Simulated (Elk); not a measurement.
# E(M) of VRu, part 2 of 2

Aim: the energy of VRu as a function of its total spin moment.

Elk 11.2.3 (patched build); PBEsol; all-electron APW+lo, Dirac cores, scalar-relativistic bands.

So far. Step 2 (Unconstrained state): After 55 cycles the seed has died away: no moment is left.

### 3. Moment fixed at 0 μB

Holding the total moment away from its free value maps the energy around and beyond the minimum.

A uniform field is adjusted until the total moment meets the target; the run goes on from the state before.

elk.in

```
tasks
  1

xctype
  22

rgkmax
  7.0

nempty
  12

swidth
  0.005

reducebf
  0.5

epsengy
  1e-05

maxscl
  120

lmaxi
  2

spinpol
  .true.

fsmtype
  1

momfix
  0.000000 0.000000 0.000000

taufsm
  0.02

sppath
  './'

avec
  5.56335371090 0.00000000000 0.00000000000
  0.00000000000 5.56335371090 0.00000000000
  0.00000000000 0.00000000000 5.90728386558

atoms
  2
  'V.in'
  1
  0.5000000000 0.5000000000 0.5000000000   0.000000 0.000000 -0.000075
  'Ru.in'
  1
  0.0000000000 0.0000000000 0.0000000000   0.000000 0.000000 -0.000075

ngridk
  8 8 8
```

Launch:

```sh
$ OMP_NUM_THREADS=2 elk
```

Numbers of over 12 decimals in the logs are rounded to 6 here.

Output:

```text
┌─────────────────────────┐
│ Elk code version 11.2.3 │
└─────────────────────────┘

All units are atomic (Hartree, Bohr, etc.)

┌──────────────────────────────────────────┐
│ Ground-state run resuming from STATE.OUT │
└──────────────────────────────────────────┘

Lattice vectors :
   5.563353711       0.000000000       0.000000000
   0.000000000       5.563353711       0.000000000
   0.000000000       0.000000000       5.907283866

Species : 1 (V)
 muffin-tin radius :    2.337261094
 atomic positions (lattice), magnetic fields (Cartesian) :
  1 :   0.00000000  0.00000000  0.00000000    0.00000000  0.00000000  0.00000000

Species : 2 (Ru)
 muffin-tin radius :    2.532032852
 atomic positions (lattice), magnetic fields (Cartesian) :
  1 :   0.50000000  0.50000000  0.50000000    0.00000000  0.00000000  0.00000000

Total number of atoms per unit cell :    2
Total muffin-tin volume :    121.4804024
 ratio of muffin-tin to unit cell volume :   0.6644235781

Spin treatment :
 spin-polarised
 global magnetic field (Cartesian) :    0.000000000       0.000000000       0.000000000
 collinear magnetisation in z-direction
 fixed spin moment (FSM) calculation, type :    1
  fixing total moment to (Cartesian) :
     0.000000000       0.000000000       0.000000000

Number of Bravais lattice symmetries :   16
Number of crystal symmetries         :   16
Crystal has inversion symmetry
Real symmetric eigensolver will be used

k-point grid :      8     8     8
k-point offset :    0.000000000       0.000000000       0.000000000
k-point set is reduced with full crystal symmetry group
Total number of k-points :       75

Muffin-tin radius times maximum |G+k| :    7.000000000
 using average radius
Maximum |G+k| for APW functions       :    2.875160168
Maximum (1/2)|G+k|²                   :    4.133272997
Maximum |G| for potential and density :    12.00000000
Constant for pseudocharge density :    8
 order of it for each species :   15  15
 order of it for pair densities of each species (exact exchange by exxq0 0: 15) :    9  11
Radial integration step length :    1

G-vector grid sizes :     24    24    24
Number of G-vectors :     5355

Maximum angular momentum used for
 APW functions            :    8
 outer part of muffin-tin :    6

Number of empty states         :     24
Total number of valence states :     78
Total number of core states    :     38

Third-order local-orbitals added for an l without core states : T
Total number of local-orbitals :     36

Exchange-correlation functional :     22     0     0
 PBEsol, Phys. Rev. Lett. 100, 136406 (2008)
 gradient requirement :    1
 generalised gradient approximation (GGA)

Smearing type :    3
 Fermi-Dirac
Smearing width :   0.5000000000E-02
Effective electronic temperature (K) :    1578.875124

Mixing type :    1
 Adaptive linear mixing

Potential read in from STATE.OUT

┌──────────────────────────────┐
│ Self-consistent loop started │
└──────────────────────────────┘

[... earlier loops left out ...]

┌─────────────────┐
│ Loop number : 3 │
└─────────────────┘

Energies :
 Fermi                       :     0.410730
 sum of occupied eigenvalues :     -3250.4449621578
 electron kinetic            :      5670.2778117013
 core electron kinetic       :      5455.7154492809
 Coulomb                     :     -10972.248069989
 Coulomb potential           :     -8689.7948717939
 nuclear-nuclear             :     -758.95172282702
 electron-nuclear            :     -11763.080032889
 Hartree                     :      1549.7836857268
 Madelung                    :     -6627.3506340918
 xc potential                :     -230.92790206513
 xc effective B-field        :    -0.29694984246563E-10
 external B-field            :      0.000000
 exchange                    :     -172.11242861842
 correlation                 :     -3.818474
 electron entropic           :    -0.65445612995901E-02
 total energy                :     -5477.9077055268
 (external B-field energy excluded from total)

Density of states at Fermi energy :    80.47841937
 (states/Hartree/unit cell)

Estimated indirect band gap :   0.4140313974E-03
 from k-point 47 to k-point 67
Estimated direct band gap   :   0.9241497771E-02
 at k-point 33

Charges :
 core                        :    38.00000000
 valence                     :    29.00000000
 interstitial                :    2.518297796
 muffin-tins (core leakage)
  species : 1 (V)
   atom 1                    :    21.54375320     ( -0.2205502554E-06)
  species : 2 (Ru)
   atom 1                    :    42.93794900     ( -0.2664994483E-06)
 total in muffin-tins        :    64.48170220
 total calculated charge     :    67.00022742
 total charge                :    67.00000000
 error                       :   0.2274154727E-03

Moments :
 interstitial                :   0.2933713007E-05
 muffin-tins
  species : 1 (V)
   atom 1                    :   0.3183500965E-04
  species : 2 (Ru)
   atom 1                    :  -0.2459153333E-04
 total in muffin-tins        :   0.7243476324E-05
 total moment                :   0.1017718933E-04

FSM global effective field   :   0.5434773495E-06

┌──────────────────────────────┐
│ Self-consistent loop stopped │
└──────────────────────────────┘

Wrote STATE.OUT
```

Elapsed: 20 s, on 2 threads of Arm Neoverse V2, shared host; peak memory 0.15 GiB; 39 s of CPU time.

Read from the output:

| Quantity | Value |
| --- | --- |
| magnetization | 0 μB |

Its energy is that of the free run within the threshold.

### 4. Moment fixed at 0.15 μB

Changes to elk.in since step 3:

```diff
@@ -34,3 +34,3 @@
 momfix
-  0.000000 0.000000 0.000000
+  0.000000 0.000000 0.150000
```

Launch:

```sh
$ OMP_NUM_THREADS=2 elk
```

Output:

```text
┌─────────────────────────┐
│ Elk code version 11.2.3 │
└─────────────────────────┘

All units are atomic (Hartree, Bohr, etc.)

┌──────────────────────────────────────────┐
│ Ground-state run resuming from STATE.OUT │
└──────────────────────────────────────────┘

Lattice vectors :
   5.563353711       0.000000000       0.000000000
   0.000000000       5.563353711       0.000000000
   0.000000000       0.000000000       5.907283866

Species : 1 (V)
 muffin-tin radius :    2.337261094
[...]
total in muffin-tins        :    64.48188838
 total calculated charge     :    67.00022672
 total charge                :    67.00000000
 error                       :   0.2267175674E-03

Moments :
 interstitial                :   0.1216238592E-01
 muffin-tins
  species : 1 (V)
   atom 1                    :   0.1284710228
  species : 2 (Ru)
   atom 1                    :   0.9380506217E-02
 total in muffin-tins        :   0.1378515290
 total moment                :   0.1500139149

FSM global effective field   :  -0.3732698548E-03

┌──────────────────────────────┐
│ Self-consistent loop stopped │
└──────────────────────────────┘

Wrote STATE.OUT

[key lines of the parts left out:]
total energy                :     -5477.9076783685
```

Elapsed: 2.7 min, on 2 threads; peak memory 0.15 GiB; 5.4 min of CPU time.

Numbers from this step:

```yaml
magnetization: 0.1500 μB
```

It lies 0.739 meV a cell above the free run.

### 5. Moment fixed at 1.2 μB

Changes to elk.in since step 4:

```diff
@@ -34,3 +34,3 @@
 momfix
-  0.000000 0.000000 0.150000
+  0.000000 0.000000 1.200000
```

Launch:

```sh
$ OMP_NUM_THREADS=2 elk
```

Output:

```text
┌─────────────────────────┐
│ Elk code version 11.2.3 │
└─────────────────────────┘

All units are atomic (Hartree, Bohr, etc.)

┌──────────────────────────────────────────┐
│ Ground-state run resuming from STATE.OUT │
└──────────────────────────────────────────┘

Lattice vectors :
   5.563353711       0.000000000       0.000000000
   0.000000000       5.563353711       0.000000000
   0.000000000       0.000000000       5.907283866

Species : 1 (V)
 muffin-tin radius :    2.337261094
[...]
total in muffin-tins        :    64.50118400
 total calculated charge     :    67.00021961
 total charge                :    67.00000000
 error                       :   0.2196088932E-03

Moments :
 interstitial                :   0.1202285560
 muffin-tins
  species : 1 (V)
   atom 1                    :   0.9573240473
  species : 2 (Ru)
   atom 1                    :   0.1224472982
 total in muffin-tins        :    1.079771345
 total moment                :    1.199999901

FSM global effective field   :  -0.1317509771E-01

┌──────────────────────────────┐
│ Self-consistent loop stopped │
└──────────────────────────────┘

Wrote STATE.OUT

[key lines of the parts left out:]
total energy                :     -5477.9032711029
```

Wall time 3.8 min (2 threads); peak memory 0.15 GiB; 7.5 min of CPU time.

This step gave:

```
magnetization : 1.2 μB
```

It lies 121 meV a cell above the free run.

### 6. All moments

In all 9 moments were held (0, 0.15, 0.3, 0.45, 0.6, 0.75, 0.9, 1.05, 1.2 μB), each run going on from a saved state. The curve holds those that converged and the free run; sizes are given without sign.

Table of energy over the lowest by total spin moment:

```csv
total spin moment (μB a cell),energy over the lowest (meV a cell)
0.000,0
0.150,0.739
0.300,2.81
0.450,7.78
0.600,15.3
0.750,27.9
0.900,46.5
1.050,76.0
1.200,121
```

Slope dE/dM read from the holding field against total spin moment:

```csv
total spin moment (μB a cell),slope dE/dM read from the holding field (meV/μB)
0.000,-0.0148
0.150,10.2
0.300,22.4
0.450,38.9
0.600,62.7
0.750,98.4
0.900,154
1.050,240
1.200,359
```

### 7. Results

```yaml
lowest_point: zero moment
e_m2_at_0p30_mu_b: 31 meV/μB²
```

In words: The minimum lies at zero moment: the crystal stays non-magnetic, and the energy has risen by 121 meV at 1.2 μB. No other minimum shows on the points computed. Only the total moment is held, so opposed site moments can hide at small totals; the field's energy is not in the curve.

[Logs and program files are shortened in this print: banners, set-up blocks, solver, clock and traceback lines can be left out without a mark of their own.]

[Logs are printed without paths, hosts, clocks, repeated set-up lines and the standing remarks that a program may print on its own settings, such as how far it seeks lower states.]

[Hosts, paths, dates, database ids (printed as entryN), source tags and the programs' standing remarks are cut or masked in the printed files.]

[Where a cell is said to come from a database of computed structures, the database is the Materials Project.]
